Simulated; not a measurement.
## V_S in MgS (Fm-3m), charge −1

Aim: the structure, spin and electronic states of V_S in MgS (Fm-3m) with charge −1. The model is a cell of 54 host atoms with 1 S taken out.

Main program and level: unnamed code; plane-wave PAW DFT, PBEsol; relaxation and single points of a defect supercell at fixed charge in a uniform background.

## 1. The starting structure

The cell holds 53 atoms: 27 Mg and 26 S. Its edges and angles: a = 10.992 Å, b = 10.992 Å, c = 10.992 Å, α = 60.0°, β = 60.0°, γ = 60.0°. It derives from MgS (space group Fm-3m). Nearest the centre at fractional (0.500, 0.500, 0.500): Mg50 at 2.59 Å, Mg46 at 2.59 Å, Mg34 at 2.59 Å, Mg28 at 2.59 Å, Mg32 at 2.59 Å, Mg44 at 2.59 Å, S26 at 3.66 Å, S24 at 3.66 Å. The cell carries charge −1.

Screening for the image-charge correction: ε∞ = 5.53, ε0 = 14.81, from a response run on this crystal (DFPT, PBEsol) at that run's own cell.

The cell's shortest repeat is 11.0 Å.

The run is spin-polarised, with the moment locked to 1 μB.

## 2. Relaxation, PBEsol

Each atom starts 0.05 Å or so off its site in a random direction: a symmetric start keeps its symmetry, and would miss off-centre moves and Jahn–Teller distortions. Forces are taken at one point at (¼, ¼, ¼). The cell holds 1 electron more than the neutral one, with a uniform background that keeps it neutral on the whole. The electron count is odd, so at least one spin is unpaired; this run locks the moment at 1 μB.

qm1_M1.relax/input.yaml

```yaml
crystal:
  lattice:
    - [0.0, 7.77285385, 7.77285385]
    - [7.77285385, 0.0, 7.77285385]
    - [7.77285385, 7.77285385, 0.0]
  atoms:
    - { symbol: Mg, position: [0.0, 0.0, 0.0] }
    - { symbol: S, position: [0.16666667, 0.16666667, 0.16666667] }
    - { symbol: Mg, position: [0.0, 0.0, 0.33333333] }
    - { symbol: S, position: [0.16666667, 0.16666667, 0.5] }
    - { symbol: Mg, position: [0.0, 0.0, 0.66666667] }
    - { symbol: S, position: [0.16666667, 0.16666667, 0.83333333] }
    - { symbol: Mg, position: [0.0, 0.33333333, 0.0] }
    - { symbol: S, position: [0.16666667, 0.5, 0.16666667] }
    - { symbol: Mg, position: [0.0, 0.33333333, 0.33333333] }
    - { symbol: S, position: [0.16666667, 0.5, 0.5] }
    - { symbol: Mg, position: [0.0, 0.33333333, 0.66666667] }
    - { symbol: S, position: [0.16666667, 0.5, 0.83333333] }
    - { symbol: Mg, position: [0.0, 0.66666667, 0.0] }
    - { symbol: S, position: [0.16666667, 0.83333333, 0.16666667] }
    - { symbol: Mg, position: [0.0, 0.66666667, 0.33333333] }
    - { symbol: S, position: [0.16666667, 0.83333333, 0.5] }
    - { symbol: Mg, position: [0.0, 0.66666667, 0.66666667] }
    - { symbol: S, position: [0.16666667, 0.83333333, 0.83333333] }
    - { symbol: Mg, position: [0.33333333, 0.0, 0.0] }
    - { symbol: S, position: [0.5, 0.16666667, 0.16666667] }
    - { symbol: Mg, position: [0.33333333, 0.0, 0.33333333] }
    - { symbol: S, position: [0.5, 0.16666667, 0.5] }
    - { symbol: Mg, position: [0.33333333, 0.0, 0.66666667] }
    - { symbol: S, position: [0.5, 0.16666667, 0.83333333] }
    - { symbol: Mg, position: [0.33333333, 0.33333333, 0.0] }
    - { symbol: S, position: [0.5, 0.5, 0.16666667] }
    - { symbol: Mg, position: [0.33333333, 0.33333333, 0.33333333] }
    - { symbol: Mg, position: [0.33333333, 0.33333333, 0.66666667] }
    - { symbol: S, position: [0.5, 0.5, 0.83333333] }
    - { symbol: Mg, position: [0.33333333, 0.66666667, 0.0] }
    - { symbol: S, position: [0.5, 0.83333333, 0.16666667] }
    - { symbol: Mg, position: [0.33333333, 0.66666667, 0.33333333] }
    - { symbol: S, position: [0.5, 0.83333333, 0.5] }
    - { symbol: Mg, position: [0.33333333, 0.66666667, 0.66666667] }
    - { symbol: S, position: [0.5, 0.83333333, 0.83333333] }
    - { symbol: Mg, position: [0.66666667, 0.0, 0.0] }
    - { symbol: S, position: [0.83333333, 0.16666667, 0.16666667] }
    - { symbol: Mg, position: [0.66666667, 0.0, 0.33333333] }
    - { symbol: S, position: [0.83333333, 0.16666667, 0.5] }
    - { symbol: Mg, position: [0.66666667, 0.0, 0.66666667] }
    - { symbol: S, position: [0.83333333, 0.16666667, 0.83333333] }
    - { symbol: Mg, position: [0.66666667, 0.33333333, 0.0] }
    - { symbol: S, position: [0.83333333, 0.5, 0.16666667] }
    - { symbol: Mg, position: [0.66666667, 0.33333333, 0.33333333] }
    - { symbol: S, position: [0.83333333, 0.5, 0.5] }
    - { symbol: Mg, position: [0.66666667, 0.33333333, 0.66666667] }
    - { symbol: S, position: [0.83333333, 0.5, 0.83333333] }
    - { symbol: Mg, position: [0.66666667, 0.66666667, 0.0] }
    - { symbol: S, position: [0.83333333, 0.83333333, 0.16666667] }
    - { symbol: Mg, position: [0.66666667, 0.66666667, 0.33333333] }
    - { symbol: S, position: [0.83333333, 0.83333333, 0.5] }
    - { symbol: Mg, position: [0.66666667, 0.66666667, 0.66666667] }
    - { symbol: S, position: [0.83333333, 0.83333333, 0.83333333] }
  host:
    repeats: [3, 3, 3]
    atoms:
      - { symbol: Mg, position: [0.0, 0.0, 0.0] }
      - { symbol: S, position: [0.5, 0.5, 0.5] }
total_charge: -1
basis:
  ecutwfc: 420
  xc_grid: 2
hamiltonian:
  xc: pbesol
kpoints:
  mp_grid: { grid: [1, 1, 1], shift: [0.25, 0.25, 0.25] }
magnetization:
  spin_polarized: true
  initial_magnetization: 1
  spin_locking: { lock_magnetization: hard }
scf:
  occupations: { method: fixed }
  max_iter: 100
output:
  forces: true
  charged_corrections:
    epsilon: 5.53
    static_epsilon: 14.81
    defect_position: [0.5, 0.5, 0.5]
relax:
  f_tol: 0.02
  max_steps: 80
  random_displacement: { amplitude: 0.05, seed: 742 }
checkpoint:
  write: "../qm1_M1.relax.run"
  compress: false
  write_wavefunctions: true
  write_every: 100000
```

Launch:

```console
$ dft run input.yaml --threads 4 --pin off --max-ram 7536MiB --backend cpu --events-out ev --progress --plain --runs-dir out
```

Numbers of over 12 decimals in the logs are rounded to 6 here.

What it wrote:

```text
[... repeated set-up lines and file paths are left out, and long positions are rounded to six places ...]
Engine: dft, aarch64-unknown-linux-gnu
Pseudopotentials: kind: paw
Pseudopotential: Mg, paw, valence charge 10, recommended cutoff 420 eV (normal), Mg.paw
Pseudopotential: S, paw, valence charge 6, recommended cutoff 420 eV (normal), S.paw
Functional definition: PBEsol
  exchange = pbesol_x
  correlation = pbesol_c
Crystal: 53 atoms, lattice volume = 939.229 Å³
Basis set: ecut = 420 eV, 18197 PW (Γ), exchange–correlation on 150×150×150 points (8 copies of the dense FFT grid, shifted against one another)
Bands: 267, of which v1, the nominal top of the filled ones, is band 214 counted from 1 (213 counted from 0)
Symmetry: 1 space group operations
k-points: 1
Non-local potential: Mg, projectors of the file, l = 0: 3, l = 1: 2, l = 2: 1
Non-local potential: S, projectors of the file, l = 0: 2, l = 1: 2, l = 2: 2
PAW form: soft (Blöchl's): semilocal exchange-correlation on the pseudo side does not see the compensation charge
PAW frozen core: Mg, regenerated for the run's functional, and the local potential with it (the file was generated under x = pbe(κ = 0.804, μ = 0.219515), c = pbe(β = 0.066725))
PAW frozen core: S, regenerated for the run's functional, and the local potential with it (the file was generated under x = pbe(κ = 0.804, μ = 0.219515), c = pbe(β = 0.066725))
PAW one-centre angular grid: Mg, 110 points (default); XC on 64 Gauss nodes
PAW one-centre angular grid: S, 110 points (default); XC on 64 Gauss nodes
Initial density: superposition of atomic densities (chi_scale 0.1, normalization cell, long waves kept (reshape's long-wave potential 0.15 eV rms))
Starting moments: Σ|m| = 1 μB on 53 of 53 sites
Initial wavefunctions: pseudopotential atomic-orbital guess
Functional: x = pbesol(κ = 0.804, μ = 0.123457), c = pbesol(β = 0.046)
iter 1 solved again at ethr=1.78e-3 eV; its pass at ethr=3.10e-3 eV (dr2=7.60e0 eV) is discarded
SCF iter   1: F=—  HF=-74696.581993 eV  |F-HF|=—  |Δ(HF+E_count)|=         —  Δρ=1.62e-2 (↑1.41e-2 ↓1.62e-2)  dr2=7.59e0  dr2_m=2.33e-2  M=1.000 μB ∫|m|=1.002 μB  β_m=0.30  ethr=1.78e-3  ⟨swp⟩=1.0  Hψ=2410  notcnv=0  defer=90
preconditioner: auto → Resta (q_TF=auto, 2.392 Å⁻¹)  ε∞=3.8  [insulator: Δε(μ)=0.197 eV  Ē_g=10.440 eV  n_scr=228 (ndim 8)  ℏωp=17.6 eV  f_vac=0.000  ε∞_Penn≈3.8]
spin=Collinear: Resta preconditioning applied to the charge; magnetization (m = ρ↑ − ρ↓) channel mixes plain (no charge-response kernel on spin).
SCF iter   2: F=—  HF=-74695.935218 eV  |F-HF|=—  |Δ(HF+E_count)|=   6.47e-1  Δρ=1.15e-2 (↑1.01e-2 ↓1.15e-2)  dr2=3.53e0  dr2_m=1.12e-2  M=1.000 μB ∫|m|=1.003 μB  β_m=0.62  ethr=1.78e-3  ⟨swp⟩=2.0  Hψ=453  notcnv=0  defer=101
SCF iter   3: F=—  HF=-74695.913502 eV  |F-HF|=—  |Δ(HF+E_count)|=   2.17e-2  Δρ=1.90e-3 (↑1.82e-3 ↓1.90e-3)  dr2=1.11e-1  dr2_m=2.47e-4  M=1.000 μB ∫|m|=1.048 μB  β_m=0.75  ethr=8.26e-4  ⟨swp⟩=3.0  Hψ=956  notcnv=0  defer=100
SCF iter   4: F=—  HF=-74695.952146 eV  |F-HF|=—  |Δ(HF+E_count)|=   3.86e-2  Δρ=2.87e-4 (↑2.87e-4 ↓2.81e-4)  dr2=3.34e-3  dr2_m=3.58e-5  M=1.000 μB ∫|m|=1.068 μB  β_m=0.81  ethr=2.60e-5  ⟨swp⟩=4.0  Hψ=608  notcnv=0  defer=103
SCF iter   5: F=—  HF=-74695.952522 eV  |F-HF|=—  |Δ(HF+E_count)|=   3.76e-4  Δρ=9.27e-5 (↑8.99e-5 ↓9.27e-5)  dr2=2.82e-4  dr2_m=2.14e-6  M=1.000 μB ∫|m|=1.071 μB  β_m=0.88  ethr=7.81e-7  ⟨swp⟩=2.0  Hψ=723  notcnv=0  defer=103
SCF iter   6: F=—  HF=-74695.952595 eV  |F-HF|=—  |Δ(HF+E_count)|=   7.30e-5  Δρ=1.46e-5 (↑1.46e-5 ↓1.41e-5)  dr2=9.36e-6  dr2_m=6.10e-8  M=1.000 μB ∫|m|=1.072 μB  β_m=0.94  ethr=2.34e-9  ⟨swp⟩=4.0  Hψ=2026  notcnv=0
SCF iter   7: F=-74695.952596 eV  HF=-74695.952597 eV  |F-HF|=5.11e-7  |Δ(HF+E_count)|=   2.10e-6  Δρ=3.24e-6 (↑3.24e-6 ↓3.11e-6)  dr2=7.88e-7  dr2_m=1.85e-9  M=1.000 μB ∫|m|=1.072 μB  ethr=2.19e-9  ⟨swp⟩=4.0  Hψ=1130  notcnv=0
SCF 1 converged in 7 iterations: F = -74695.952596 eV  dr2 = 7.88e-7
  greatest PAW one-centre occupation: 1.000 electrons in one spin orbital (limit 2), on the Mg atom at site 0 (counted from 0), in its partial waves of l = 0
relax step   1: F+E_penalty+E_count = -74695.95259636 eV  Δ(F+E_penalty+E_count) = +0.000e0 eV  max|allowed force component| = 5.613e-1 eV/Å  Δτ_max = 0.0000 Å  (7 SCF iters, dr2 threshold 1.00e-5 eV, accepted)
[... the SCF cycles and remarks between the steps are left out from here to the last step ...]
relax step   2: F+E_penalty+E_count = -74696.33479872 eV  Δ(F+E_penalty+E_count) = -3.822e-1 eV  max|allowed force component| = 2.638e-1 eV/Å  Δτ_max = 0.1144 Å  (5 SCF iters, dr2 threshold 1.97e-5 eV, accepted)
relax step   3: F+E_penalty+E_count = -74696.44738523 eV  Δ(F+E_penalty+E_count) = -1.126e-1 eV  max|allowed force component| = 5.698e-2 eV/Å  Δτ_max = 0.0547 Å  (6 SCF iters, dr2 threshold 4.35e-6 eV, accepted)
relax step   4: F+E_penalty+E_count = -74696.45100047 eV  Δ(F+E_penalty+E_count) = -3.615e-3 eV  max|allowed force component| = 2.355e-2 eV/Å  Δτ_max = 0.0188 Å  (6 SCF iters, accepted)
SCF iter   1: F=—  HF=-74696.452310 eV  |F-HF|=—  |Δ(HF+E_count)|=         —  Δρ=1.67e-4 (↑1.67e-4 ↓1.46e-4)  dr2=1.24e-3  dr2_m=2.93e-5  M=1.000 μB ∫|m|=1.068 μB  β_m=0.30  ethr=2.93e-6  ⟨swp⟩=5.0  Hψ=955  notcnv=0  defer=102
SCF iter   2: F=—  HF=-74696.452231 eV  |F-HF|=—  |Δ(HF+E_count)|=   7.91e-5  Δρ=1.19e-4 (↑1.19e-4 ↓1.06e-4)  dr2=5.78e-4  dr2_m=1.34e-5  M=1.000 μB ∫|m|=1.068 μB  β_m=0.64  ethr=2.90e-7  ⟨swp⟩=1.5  Hψ=573  notcnv=0  defer=102
SCF iter   3: F=—  HF=-74696.452134 eV  |F-HF|=—  |Δ(HF+E_count)|=   9.63e-5  Δρ=1.29e-5 (↑1.26e-5 ↓1.29e-5)  dr2=5.91e-6  dr2_m=6.02e-8  M=1.000 μB ∫|m|=1.066 μB  β_m=0.75  ethr=1.35e-7  ⟨swp⟩=2.5  Hψ=697  notcnv=0  defer=99
SCF iter   4: F=—  HF=-74696.451790 eV  |F-HF|=—  |Δ(HF+E_count)|=   3.44e-4  Δρ=3.13e-6 (↑2.93e-6 ↓3.13e-6)  dr2=3.82e-7  dr2_m=4.25e-9  M=1.000 μB ∫|m|=1.066 μB  β_m=0.87  ethr=1.38e-9  ⟨swp⟩=2.0  Hψ=683  notcnv=0  defer=92
iter 5 did not close the SCF: its close was put off for a magnetic moment that had not settled (scf_convergence_deferred on its scf_iter line)
SCF iter   5: F=-74696.451790 eV  HF=-74696.451790 eV  |F-HF|=1.41e-8  |Δ(HF+E_count)|=   3.64e-8  Δρ=6.44e-7 (↑6.44e-7 ↓6.26e-7)  dr2=2.81e-8  dr2_m=5.73e-10  M=1.000 μB ∫|m|=1.066 μB  β_m=0.92  ethr=2.34e-11  ⟨swp⟩=4.0  Hψ=1398  notcnv=0
SCF iter   6: F=-74696.451790 eV  HF=-74696.451790 eV  |F-HF|=9.75e-10  |Δ(HF+E_count)|=  4.07e-10  Δρ=1.71e-7 (↑1.59e-7 ↓1.71e-7)  dr2=1.93e-9  dr2_m=1.46e-11  M=1.000 μB ∫|m|=1.066 μB  ethr=6.59e-12  ⟨swp⟩=1.0  Hψ=1229  notcnv=0
SCF 5 converged in 6 iterations: F = -74696.451790 eV  dr2 = 1.93e-9
relax step   5: F+E_penalty+E_count = -74696.45179023 eV  Δ(F+E_penalty+E_count) = -7.898e-4 eV  max|allowed force component| = 9.659e-3 eV/Å  Δτ_max = 0.0104 Å  (6 SCF iters, accepted)
NSCF: frozen V_eff on 1 k-points
the search or the solves at the SCF's close may have found levels that the self-consistency loop had missed (the run counts none). By its estimate they hold under 1e-12 electrons; where the run keeps them, the occupations were computed again with them
the band table was solved once a step of the walk had ended and its energy, with any forces and stress, was formed, with the checks that follow a solve (2254 applications of the Hamiltonian). They found nothing against the state; [...]
SCF converged after 6 iterations
Stability checked in part: among states of this total moment the steps that led to this state did not find it unstable. No probe was made; neither looks for a lower state of another moment (fixed_total_moment; see scf.lower_state_search)
Magnetization: 1.0000 μB (214.0000 up, 213.0000 down)
Absolute magnetization: 1.0667 μB (∫|ρ↑−ρ↓|, with the PAW one-centre terms)
Spin contamination: 0.0015 ħ² per cell (⟨S²⟩ above its minimum at these occupations)
Per-site moments (μB) at R_I (Å): [(0.021536, 1.075741), (0.00270354, 1.067842), (0.010262, 1.065718), [... 50 left out ...]
Free energy (F): -74696.451790 eV
Harris-Foulkes:  -74696.451790 eV  (|F-HF|=9.75e-10)
Internal energy: -74696.451790 eV  (E = F + TS)
E sigma→0 (E₀):  -74696.451790 eV
Fermi energy:    9.634116 (↑ 9.634116, ↓ 7.407017) eV
--- Per-component energies (eV) ---
  E_band       = -8951.191339
  E_kinetic    = 4908.592810
  E_local      = -45059.964732  (includes V_loc(G=0)·N_el)
  E_nonlocal   = 3329.221262
  E_hartree    = 16040.529926
  E_xc         = -3324.695416
  E_vxc        = -3343.648447  (∫ρ·V_xc dr)
  E_paw        = -22790.057310  (= ΣΔE_a)
  E_vpaw       = -866.452261  (= ΣTr[D̂ρ^β])
  E_aug_tail   = -0.000063  (compensation charges beyond the density's cutoff)
  E_ewald      = -27803.278231
  E_core_change = 3.199963  (= ΣΔE_core)
  E_smearing   = -0.000000  (= −TS)
  E_closure    = 0.000000  (closes the sum)
  E_deformation_potential = -13.416468  (in the stress; not in F)
  Σ components = -74696.451790   (vs F -74696.451790, Δ=0.00e0)
--- Forces (eV/Å), atoms counted from 1 ---
  atom   1  Mg    -0.00293003     0.00015092     0.00198976
  atom   2  S      0.00024282    -0.00179977    -0.00547332
  [... 23 atoms left out ...]
  atom  26  S      0.00060347    -0.00249558     0.00127120
  [... 1 atom left out ...]
  atom  28  Mg    -0.00245270     0.00333416     0.00731745
  [... 3 atoms left out ...]
  atom  32  Mg    -0.00126761    -0.00255277     0.00256080
  [... 1 atom left out ...]
  atom  34  Mg    -0.00167801     0.00265476     0.00370048
  [... 4 atoms left out ...]
  atom  39  S     -0.00037378     0.00098979    -0.00249520
  [... 3 atoms left out ...]
  atom  43  S      0.00267189     0.00020056     0.00081821
  atom  44  Mg    -0.00095290     0.00000857    -0.00417345
  atom  45  S      0.00494878     0.00729139    -0.00089474
  atom  46  Mg     0.00109253    -0.00267290     0.00175956
  [... 3 atoms left out ...]
  atom  50  Mg    -0.00044483    -0.00268353     0.00885835
  [... 3 atoms left out ...]
  max |Σ_I F_I| component: 1.35e-5 eV/Å
--- Charged-cell corrections in eV (Makov–Payne, q = -1.000 e, ε = 14.810) ---
  F (periodic)     = -74696.451790  (uncorrected; the corrections below are reported, never added to it)
  E_corr1          = +0.143378  (monopole, q²α_M/2εL)
  F Makov-Payne    = -74696.308412  (F + E_corr1; no measured alignment; for a localised charge, not one spread in a band: unchecked)
  no potential alignment in this run, which stands beside a crystal: run the host's input off dft write-host-input, and read the two finished runs by dft place-levels (neither reads a slab, a wire or a sheet, whose cell leaves a vacuum)
--- Band table (eV) ---
  k-point 0 ↑: bands = ["-68.1325", "-68.1321", "-68.1320", "-68.1320", [... 259 left out ...] "13.5925", "13.5928", "13.6033", "13.7536"]
  k-point 0 ↓: bands = ["-68.1323", "-68.1319", "-68.1318", "-68.1317", [... 259 left out ...] "13.6153", "13.6158", "13.6197", "13.7682"]
--- Relaxed structure (5 steps of the walk, 5 accepted, 0 SCFs on fresh bases) ---
  F+E_penalty+E_count = -74696.45179023 eV   max|allowed force component| = 9.659e-3 eV/Å
  atoms:
    - { symbol: Mg, position: [-0.000190, -0.000186, 0.000295] }
    - { symbol: S, position: [0.166844, 0.166822, 0.166810] }
    [... 23 atoms left out ...]
    - { symbol: S, position: [0.499581, 0.499325, 0.163645] }
    [... 1 atom left out ...]
    - { symbol: Mg, position: [0.340670, 0.340739, 0.655845] }
    [... 3 atoms left out ...]
    - { symbol: Mg, position: [0.341370, 0.654947, 0.341548] }
    [... 1 atom left out ...]
    - { symbol: Mg, position: [0.344413, 0.658761, 0.658993] }
    [... 4 atoms left out ...]
    - { symbol: S, position: [0.831457, 0.168475, 0.500018] }
    [... 3 atoms left out ...]
    - { symbol: S, position: [0.831451, 0.499869, 0.168497] }
    - { symbol: Mg, position: [0.655253, 0.341235, 0.341318] }
    - { symbol: S, position: [0.836311, 0.500391, 0.500413] }
    - { symbol: Mg, position: [0.658906, 0.344276, 0.659079] }
    [... 3 atoms left out ...]
    - { symbol: Mg, position: [0.658081, 0.657942, 0.345473] }
    [... 3 atoms left out ...]
```

Run time: 85 s. Hardware: 4 threads of Arm Neoverse V2, shared host; peak memory 2.8 GiB.

Relaxation path:

| step | energy less that of the first step (eV) | largest force component (eV/Å) |
| --- | --- | --- |
| 1 | 0.0000 | 0.5613 |
| 2 | -0.3822 | 0.2638 |
| 3 | -0.4948 | 0.0570 |
| 4 | -0.4984 | 0.0236 |
| 5 | -0.4992 | 0.0097 |

The atoms that moved most (Å, from the sites as typed, ahead of the random displacement):

| atom | dx | dy | dz | length |
| --- | --- | --- | --- | --- |
| Mg50 | 0.027 | 0.027 | -0.133 | 0.139 |
| Mg32 | -0.027 | 0.126 | -0.027 | 0.132 |
| Mg44 | 0.124 | -0.027 | -0.026 | 0.129 |
| Mg34 | -0.121 | 0.026 | 0.026 | 0.126 |
| Mg46 | 0.026 | -0.120 | 0.026 | 0.125 |
| Mg28 | -0.026 | -0.027 | 0.116 | 0.122 |
| S26 | -0.028 | -0.027 | -0.007 | 0.040 |
| S33 | 0.027 | 0.007 | 0.027 | 0.039 |

The largest force component ends at 0.0097 eV/Å, within the tolerance of 0.02 eV/Å. The energy fell by 0.50 eV, counted from the randomly displaced start.

The atoms nearest to the centre after the run:

| atom | distance (Å) |
| --- | --- |
| Mg50 | 2.457 |
| Mg32 | 2.465 |
| Mg44 | 2.468 |
| Mg34 | 2.470 |
| Mg46 | 2.472 |
| Mg28 | 2.477 |
| S12 | 3.643 |
| S31 | 3.643 |
| S16 | 3.644 |
| S43 | 3.644 |
| S39 | 3.644 |
| S24 | 3.644 |
| S29 | 3.701 |
| S45 | 3.701 |
| S33 | 3.701 |
| S10 | 3.701 |

[end of part 1 of 2]

[Logs are printed without paths, hosts, clocks, repeated set-up lines and the standing remarks that a program may print on its own settings, such as how far it seeks lower states.]

[Hosts, paths, dates, database ids (printed as entryN), source tags and the programs' standing remarks are cut or masked in the printed files.]

[A defect's name tells the site on which it was built; relaxed atoms can leave that site.]

[For some hosts the program warned that the k-mesh of the response run may be too coarse for force constants and the static dielectric constant; such warnings are not shown here.]
